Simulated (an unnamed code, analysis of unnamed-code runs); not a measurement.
# Formation energy and levels of the substitutional impurity Ti_B in BN (F-43m)

Wanted: the transition levels of a substitutional impurity in BN (F-43m), from a cell of 64 host atoms with 1 B taken out and 1 Ti put in.

Main program and level: unnamed code; place-levels on r2SCAN runs: charge-transition levels and formation energies with image-charge correction and potential alignment at the atomic sites.

In doubt: warnings of the run leave room for a lower electronic state (in some of the runs), so energies may not be the lowest and differences between runs may mislead.

## Step 1: Set-up

The cell holds 64 atoms: 31 B, 32 N and 1 Ti. Its edges and angles: a = 7.219 Å, b = 7.219 Å, c = 7.219 Å, α = 90.0°, β = 90.0°, γ = 90.0°. It derives from BN (space group F-43m). Nearest the centre at fractional (0.500, 0.500, 0.500): Ti57 at 0.00 Å, N8 at 1.56 Å, N46 at 1.56 Å, N31 at 1.56 Å, N53 at 1.56 Å, B27 at 2.55 Å, B19 at 2.55 Å, B12 at 2.55 Å.

Structure file:

```xyz
64
Lattice="7.2195 0.0000 0.0000 0.0000 0.0000 -7.2195 0.0000 7.2195 0.0000" Properties=species:S:1:pos:R:3 pbc="T T T"
B     0.0000    0.0000    0.0000
B     0.0000    1.8049   -1.8049
B     1.8049    1.8049    0.0000
B     1.8049    0.0000   -1.8049
N     0.9024    2.7073   -0.9024
N     0.9024    0.9024   -2.7073
N     2.7073    0.9024   -0.9024
N     2.7073    2.7073   -2.7073
B     0.0000    3.6097    0.0000
B     0.0000    5.4146   -1.8049
B     1.8049    5.4146    0.0000
B     1.8049    3.6097   -1.8049
N     0.9024    6.3170   -0.9024
N     0.9024    4.5122   -2.7073
N     2.7073    4.5122   -0.9024
N     2.7073    6.3170   -2.7073
B     0.0000    0.0000   -3.6097
B     0.0000    1.8049   -5.4146
B     1.8049    1.8049   -3.6097
B     1.8049    0.0000   -5.4146
N     0.9024    2.7073   -4.5122
N     0.9024    0.9024   -6.3170
N     2.7073    0.9024   -4.5122
N     2.7073    2.7073   -6.3170
B     0.0000    3.6097   -3.6097
B     0.0000    5.4146   -5.4146
B     1.8049    5.4146   -3.6097
B     1.8049    3.6097   -5.4146
N     0.9024    6.3170   -4.5122
N     0.9024    4.5122   -6.3170
N     2.7073    4.5122   -4.5122
N     2.7073    6.3170   -6.3170
B     3.6097    0.0000    0.0000
B     3.6097    1.8049   -1.8049
B     5.4146    1.8049    0.0000
B     5.4146    0.0000   -1.8049
N     4.5122    2.7073   -0.9024
N     4.5122    0.9024   -2.7073
N     6.3170    0.9024   -0.9024
N     6.3170    2.7073   -2.7073
B     3.6097    3.6097    0.0000
B     3.6097    5.4146   -1.8049
B     5.4146    5.4146    0.0000
B     5.4146    3.6097   -1.8049
N     4.5122    6.3170   -0.9024
N     4.5122    4.5122   -2.7073
N     6.3170    4.5122   -0.9024
N     6.3170    6.3170   -2.7073
B     3.6097    0.0000   -3.6097
B     3.6097    1.8049   -5.4146
B     5.4146    1.8049   -3.6097
B     5.4146    0.0000   -5.4146
N     4.5122    2.7073   -4.5122
N     4.5122    0.9024   -6.3170
N     6.3170    0.9024   -4.5122
N     6.3170    2.7073   -6.3170
Ti    3.6097    3.6097   -3.6097
B     3.6097    5.4146   -5.4146
B     5.4146    5.4146   -3.6097
B     5.4146    3.6097   -5.4146
N     4.5122    6.3170   -4.5122
N     4.5122    4.5122   -6.3170
N     6.3170    4.5122   -4.5122
N     6.3170    6.3170   -6.3170
```

Screening for the image-charge correction: ε∞ = 4.61, ε0 = 6.79, computed on the host (DFPT, PBEsol, on the LDA cell), and a cell off the functional's own equilibrium shifts the ionic part.

The cell's shortest repeat is 7.2 Å.

## Step 2: The runs of each charge state

Levels follow from differences of total energies between charge states, each relaxed by itself.

Random displacements of about 0.05 Å break the site symmetry at the start, so that the relaxation can reach a distorted minimum if there is one. Forces are taken at the zone centre alone. The cell holds 1 electron more than the neutral one, with a uniform background that keeps it neutral on the whole. The moment is locked at 2 μB to get this spin state; other moments, where tried, are runs of their own.

The sampling was tested on the host first: at the k-points planned (1x1x1 Gamma-centred) its energy lies 0.041 eV an atom from the dense-mesh value, so the final energies take a denser sampling.

One of the inputs; charge, spin and start change from state to state.

Input file qm1_M2.relax_smeared/input.yaml:

```yaml
crystal:
  lattice:
    - [7.21946078, 0.0, 0.0]
    - [0.0, 0.0, -7.21946078]
    - [0.0, 7.21946078, 0.0]
  atoms:
    - { symbol: B, position: [0.0, 0.0, 0.0] }
    - { symbol: B, position: [0.0, 0.25, 0.25] }
    - { symbol: B, position: [0.25, 0.0, 0.25] }
    - { symbol: B, position: [0.25, 0.25, 0.0] }
    - { symbol: "N", position: [0.125, 0.125, 0.375] }
    - { symbol: "N", position: [0.125, 0.375, 0.125] }
    - { symbol: "N", position: [0.375, 0.125, 0.125] }
    - { symbol: "N", position: [0.375, 0.375, 0.375] }
    - { symbol: B, position: [0.0, 0.0, 0.5] }
    - { symbol: B, position: [0.0, 0.25, 0.75] }
    - { symbol: B, position: [0.25, 0.0, 0.75] }
    - { symbol: B, position: [0.25, 0.25, 0.5] }
    - { symbol: "N", position: [0.125, 0.125, 0.875] }
    - { symbol: "N", position: [0.125, 0.375, 0.625] }
    - { symbol: "N", position: [0.375, 0.125, 0.625] }
    - { symbol: "N", position: [0.375, 0.375, 0.875] }
    - { symbol: B, position: [0.0, 0.5, 0.0] }
    - { symbol: B, position: [0.0, 0.75, 0.25] }
    - { symbol: B, position: [0.25, 0.5, 0.25] }
    - { symbol: B, position: [0.25, 0.75, 0.0] }
    - { symbol: "N", position: [0.125, 0.625, 0.375] }
    - { symbol: "N", position: [0.125, 0.875, 0.125] }
    - { symbol: "N", position: [0.375, 0.625, 0.125] }
    - { symbol: "N", position: [0.375, 0.875, 0.375] }
    - { symbol: B, position: [0.0, 0.5, 0.5] }
    - { symbol: B, position: [0.0, 0.75, 0.75] }
    - { symbol: B, position: [0.25, 0.5, 0.75] }
    - { symbol: B, position: [0.25, 0.75, 0.5] }
    - { symbol: "N", position: [0.125, 0.625, 0.875] }
    - { symbol: "N", position: [0.125, 0.875, 0.625] }
    - { symbol: "N", position: [0.375, 0.625, 0.625] }
    - { symbol: "N", position: [0.375, 0.875, 0.875] }
    - { symbol: B, position: [0.5, 0.0, 0.0] }
    - { symbol: B, position: [0.5, 0.25, 0.25] }
    - { symbol: B, position: [0.75, 0.0, 0.25] }
    - { symbol: B, position: [0.75, 0.25, 0.0] }
    - { symbol: "N", position: [0.625, 0.125, 0.375] }
    - { symbol: "N", position: [0.625, 0.375, 0.125] }
    - { symbol: "N", position: [0.875, 0.125, 0.125] }
    - { symbol: "N", position: [0.875, 0.375, 0.375] }
    - { symbol: B, position: [0.5, 0.0, 0.5] }
    - { symbol: B, position: [0.5, 0.25, 0.75] }
    - { symbol: B, position: [0.75, 0.0, 0.75] }
    - { symbol: B, position: [0.75, 0.25, 0.5] }
    - { symbol: "N", position: [0.625, 0.125, 0.875] }
    - { symbol: "N", position: [0.625, 0.375, 0.625] }
    - { symbol: "N", position: [0.875, 0.125, 0.625] }
    - { symbol: "N", position: [0.875, 0.375, 0.875] }
    - { symbol: B, position: [0.5, 0.5, 0.0] }
    - { symbol: B, position: [0.5, 0.75, 0.25] }
    - { symbol: B, position: [0.75, 0.5, 0.25] }
    - { symbol: B, position: [0.75, 0.75, 0.0] }
    - { symbol: "N", position: [0.625, 0.625, 0.375] }
    - { symbol: "N", position: [0.625, 0.875, 0.125] }
    - { symbol: "N", position: [0.875, 0.625, 0.125] }
    - { symbol: "N", position: [0.875, 0.875, 0.375] }
    - { symbol: Ti, position: [0.5, 0.5, 0.5], spin: 2.0 }
    - { symbol: B, position: [0.5, 0.75, 0.75] }
    - { symbol: B, position: [0.75, 0.5, 0.75] }
    - { symbol: B, position: [0.75, 0.75, 0.5] }
    - { symbol: "N", position: [0.625, 0.625, 0.875] }
    - { symbol: "N", position: [0.625, 0.875, 0.625] }
    - { symbol: "N", position: [0.875, 0.625, 0.625] }
    - { symbol: "N", position: [0.875, 0.875, 0.875] }
  host:
    repeats: [2, 2, 2]
    atoms:
      - { symbol: B, position: [0.0, 0.0, 0.0] }
      - { symbol: B, position: [0.0, 0.5, 0.5] }
      # ... 6 more atoms of the perfect host
total_charge: -1
basis:
  ecutwfc: 500
  xc_grid: 2
hamiltonian:
  xc: r2scan
kpoints:
  mp_grid: { grid: [1, 1, 1] }
magnetization:
  spin_polarized: true
  initial_magnetization: 2
  spin_locking: { lock_magnetization: hard }
scf:
  occupations: { method: fermi_dirac, width: 0.01 }
  max_iter: 60
output:
  forces: true
  charged_corrections:
    epsilon: 4.61
    static_epsilon: 6.79
    defect_position: [0.5, 0.5, 0.5]
relax:
  f_tol: 0.01
  max_steps: 80
  random_displacement: { amplitude: 0.05, seed: 9659 }
checkpoint:
  write: "../qm1_M2.relax_smeared.run"
  compress: false
  write_wavefunctions: true
  write_every: 100000
```

Run with:

```
$ dft run input.yaml --threads 4 --pin off --max-ram 14131MiB --backend cpu --events-out ev --progress --plain --runs-dir out
```

The relaxed structure is kept and the sampling changed to a 2×2×2 shifted mesh.

The run of this state that the levels use, under r2SCAN:

Input file qm1_M2.point/input.yaml:

```yaml
crystal:
  checkpoint: "../qm1_M2.relax_smeared.run"
  host: checkpoint
total_charge: -1
basis:
  ecutwfc: 500
  xc_grid: 2
hamiltonian:
  xc: r2scan
kpoints:
  mp_grid: { grid: [2, 2, 2], shift: [0.5, 0.5, 0.5] }
magnetization:
  spin_polarized: true
  initial_magnetization: 2
  spin_locking: { lock_magnetization: hard }
scf:
  occupations: { method: fermi_dirac, width: 0.01 }
  max_iter: 60
output:
  forces: true
  eigenvalues: true
  charged_corrections:
    epsilon: 4.61
    static_epsilon: 6.79
    defect_position: [0.5, 0.5, 0.5]
  eigenstates: { localisation: true }
  populations: true
  efg: {}
  band_densities: [{ bands: [v1, v1] }, { bands: [c1, c1] }]
  write_density: true
  write_potential: true
  volumetric_format: npy
checkpoint:
  read: "../qm1_M2.relax_smeared.run"
  write: "../qm1_M2.point.run"
  compress: false
  write_wavefunctions: false
  write_every: 100000
```

Relaxations under r2SCAN at the zone centre alone; times on 4 threads of Arm Neoverse V2, shared host:

```
charge  moment (μB)  occupations    outcome  steps  largest displacement against the far atoms (Å)     time
     0            1  fermi-dirac  converged     18                                            0.28  4.2 min
    −1            2  fermi-dirac  converged     24                                            0.32  4.5 min
```

Single points under r2SCAN at a 2×2×2 shifted mesh; times on 4 threads of Arm Neoverse V2, shared host:

```csv
charge,moment (μB),occupations,outcome,time
0,1,fermi-dirac,converged,80 s
−1,2,fermi-dirac,converged,50 s
```

Distances (Å) from Ti57 to the nearest atoms after relaxation with r2SCAN:

```csv
charge,moment (μB),1.,2.,3.,4.,5.,6.
−1,2,N 1.84,N 1.84,N 1.84,N 1.94,B 2.47,B 2.47
0,1,N 1.84,N 1.84,N 1.84,N 1.84,B 2.60,B 2.60
```

## Step 3: Levels against the band edges, r2SCAN

A charged cell interacts with its images and the background, and its potential has another zero than the host's. place-levels removes the first by a point-charge model, screened by the static dielectric constant since the ions have relaxed around the charge, and the second by comparing potentials at atoms far from the defect.

The host is a run of the defect-free crystal in the same cutoffs, grids and k-points, so that basis and sampling errors cancel in part in the differences. The host is run in a cell of 8 atoms on a matching mesh. Its band edges are searched through the zone by a band path, so the gap is smaller than, or equal to, that on the mesh. Chemical potentials are energies per atom of B (alpha-rhombohedral (B12)) and Ti (hcp), run with the same functional and cutoff.

Input file levels.point.yaml:

```yaml
host:
  run: host.point.run
states: [q0_M1.point.run, qm1_M2.point.run]
geometry_from:
  q0_M1.point.run: q0_M1.relax_smeared.run
  qm1_M2.point.run: qm1_M2.relax_smeared.run
chemical_potentials:
  B:
    energy: -156.553983
    dataset: "<sha256 of the dataset>"
  Ti:
    energy: -2504.370405
    dataset: "<sha256 of the dataset>"
epsilon: 4.61
static_epsilon: 6.79
vertical:
  - { from: qm1_M2.point.run, to: qm1_M2.point_neutral.run }
```

Run with:

```
$ dft place-levels levels.point.yaml -- --threads 4 --pin off --max-ram 14131MiB
```

Output:

```text
[... repeated set-up lines and file paths are left out, and long positions are rounded to six places ...]
(0/-1) 5.003 eV above the valence edge (+5.031 eV without the band-filling correction), 0.000 eV under the conduction edge
formation energy of charge 0: +6.513 eV with the Fermi level at the valence edge
formation energy of charge -1: +11.515 eV with the Fermi level at the valence edge
vertical -1 to 0: no energy, since no alignment is typed
  the change from vertical[0].from (qm1_M2.point.run) to vertical[0].to (qm1_M2.point_neutral.run): by its potential at epsilon 4.61 it stands at 0.507 0.492 0.505, with an rms radius of about 1.7 Å (1.0 1.0 1.0 Å across the planes of the cell's vectors); [...]
  edges by r2scan, gap 5.003 eV; the host is sampled to repeats of 20.42 Å
  the defect's cells are sampled to repeats of 20.42 Å, like sampling
  charge 0: +0.000 eV for its dipole among its images, +0.000 omitted
  charge -1: -19733.4054 eV with its correction of -0.118 eV, at epsilon 6.79, aligned at sites: +0.5347 eV, mean over 35 atomic sites at or beyond 3.61 Å from the defect at [0.5000, 0.5000, 0.5000], with +0.000000 for the charge's moments and without [...]
  of states[0] (q0_M1.point.run): its alignment with the host at atomic sites is doubtful: the mean over the far sites moves by -0.1003 eV from their farther parts to their nearer, more than 0.05 eV. [...]
  of states[1] (qm1_M2.point.run): a band-filling correction moves a carrier to the host's band edge, which changes its energy by -0.028 eV; [...]
  of vertical[0].from (qm1_M2.point.run): stability_check_not_made
  of vertical[0].to (qm1_M2.point_neutral.run): its solution was reached by way of a converged one of higher free energy, in the state of a single point ahead of it or from where its search with frozen cores ended, in this run or in one that it set out from; [...]
```

The job ended after 0.21 s (4 threads of Arm Neoverse V2, shared host).

Levels between the charges placed, in eV above the valence top:

```
        gap (eV)  (0/−1)
r2SCAN      5.00    5.00
```

Corrections by state:

| charge | moment (μB) | image terms and alignment (eV) | band filling (eV) | ε used | over the lowest of its charge, as the program ranks them, band filling apart (eV) |
| --- | --- | --- | --- | --- | --- |
| 0 | 1.0 | 0.000 | - | - | 0.000 |
| −1 | 2.0 | -0.118 | -0.028 | 6.79 | 0.000 |

The charged structures listed were also run neutral, and place-levels reads from each pair, by the potential or the spins, how wide the charge is by which they differ; that can be the carrier of either run.

```csv
charge,rms radius (Å),spread where it is widest against the cell (Å),wide from (Å),reading
−1,1.7,1.04,1.25,narrow
```

The neutral runs of these pairs need not share the spin of the lowest neutral state, and very wide values only mean spread over the cell.

From the program's caveats on the states, each cut to its opening words:

- charge 0 (1 μB): its alignment with the host at atomic sites is doubtful: the mean over the far sites moves by -0.1003 eV from their farther parts to their nearer, more than [...]
- charge 0 (1 μB), −1 (2 μB): flagged: stability check not made
- charge −1 (2 μB): a band-filling correction moves a carrier to the host's band edge, which changes its energy by -0.028 eV
- charge −1 (2 μB): its alignment with the host at atomic sites is doubtful: the mean over the far sites moves by -0.1107 eV from their farther parts to their nearer, more than [...]
- charge −1 (2 μB): the host's ions (past the first shell or, of a walk that freed a part, those that it held) aren't shown at rest: they stand up to 0.079 Å off their sites, 2.45 [...]

Formation energies (eV), elemental references (Δμ(B) = 0.00 eV, Δμ(Ti) = 0.00 eV):

```
charge  Fermi level at the valence top  at the conduction bottom
     0                            6.51                      6.51
    −1                           11.52                      6.51
```

## Step 4: Effect of the sampling

The relaxations' own energies give the levels at their sampling, for comparison.

Input file levels.relax_mesh.yaml:

```yaml
host:
  run: host.relax.run
states: [q0_M1.relax_smeared.run, qm1_M2.relax_smeared.run]
chemical_potentials:
  B:
    energy: -156.553983
    dataset: "<sha256 of the dataset>"
  Ti:
    energy: -2504.370405
    dataset: "<sha256 of the dataset>"
```

Run with:

```
$ dft place-levels levels.relax_mesh.yaml -- --threads 4 --pin off --max-ram 14131MiB
```

Output:

```text
(0/-1) 4.574 eV above the valence edge, 0.400 eV under the conduction edge
formation energy of charge 0: +5.879 eV with the Fermi level at the valence edge
formation energy of charge -1: +10.454 eV with the Fermi level at the valence edge
  edges by r2scan, gap 4.974 eV; the host is sampled to repeats of 7.22 Å
[... the lines on each state left out ...]
```

The job ended after 0.09 s (4 threads).

Levels between neighbouring charges, in eV above the valence top:

|  | gap (eV) | (0/−1) |
| --- | --- | --- |
| the zone centre alone | 4.97 | 4.57 |
| a 2×2×2 shifted mesh | 5.00 | 5.00 |

Going from the zone centre alone to a 2×2×2 shifted mesh moves formation energies against the elements by up to 1.06 eV; band-filling terms, which differ between samplings, are in these energies.

## Step 5: Summary of results

```yaml
gap_of_the_host: 5.00 eV (r2SCAN)
level_0_minus_1: 5.00 eV above the valence top, at the conduction bottom (5.03 eV above the valence top without the band-filling term)
lowest_of_the_charges_placed_just_above_the_valence_top_0p02_ev: 0
lowest_of_the_charges_placed_just_below_the_conduction_bottom_0p02_ev: 0
lowest_formation_energy_at_mid_gap_of_the_charges_run_elemental_references: 6.51 eV
```

What this shows: Of the charges placed (−1 and 0), 0 is the lowest from 0.02 eV above the valence top to 0.02 eV below the conduction bottom, a gap of 5.00 eV. Charges above 0 were not placed, so these runs say nothing of levels that involve them. States placed: 0 at 1 μB; −1 at 2 μB. Other spin states or structures, where not listed, weren't placed. The program finds carriers beyond a band edge of the host and adds a band-filling term at charge −1 (-0.03 eV); steps to such a charge show no bound level, and a defect level inside a band would be read the same way. Ti is taken at its element; compounds, which aren't counted here, bound the chemical potentials and would shift these formation energies. Going from the zone centre alone to a 2×2×2 shifted mesh moves formation energies against the elements by up to 1.06 eV; band-filling terms, which differ between samplings, are in these energies. The program doubts the alignment of potentials for at least one state, a sign that the cell is small. Keep in mind: the images are only 7.2 Å apart; r2SCAN makes the gap too small and tends to spread out bound carriers; where a gas molecule sets a chemical potential or the host's formation energy, its binding is uncorrected; force components of up to 0.45 eV/Å remain in a run at the final settings.

[Logs are printed without paths, hosts, clocks, repeated set-up lines and the standing remarks that a program may print on its own settings, such as how far it seeks lower states.]

[Hosts, paths, dates, database ids (printed as entryN), source tags and the programs' standing remarks are cut or masked in the printed files.]

[Where a table of states has a column of steps, it counts the stored structures, which are thinned; the runs took as many ionic steps or more.]

[A defect's name tells the site on which it was built; relaxed atoms can leave that site.]

[For some hosts the program warned that the k-mesh of the response run may be too coarse for force constants and the static dielectric constant; such warnings are not shown here.]
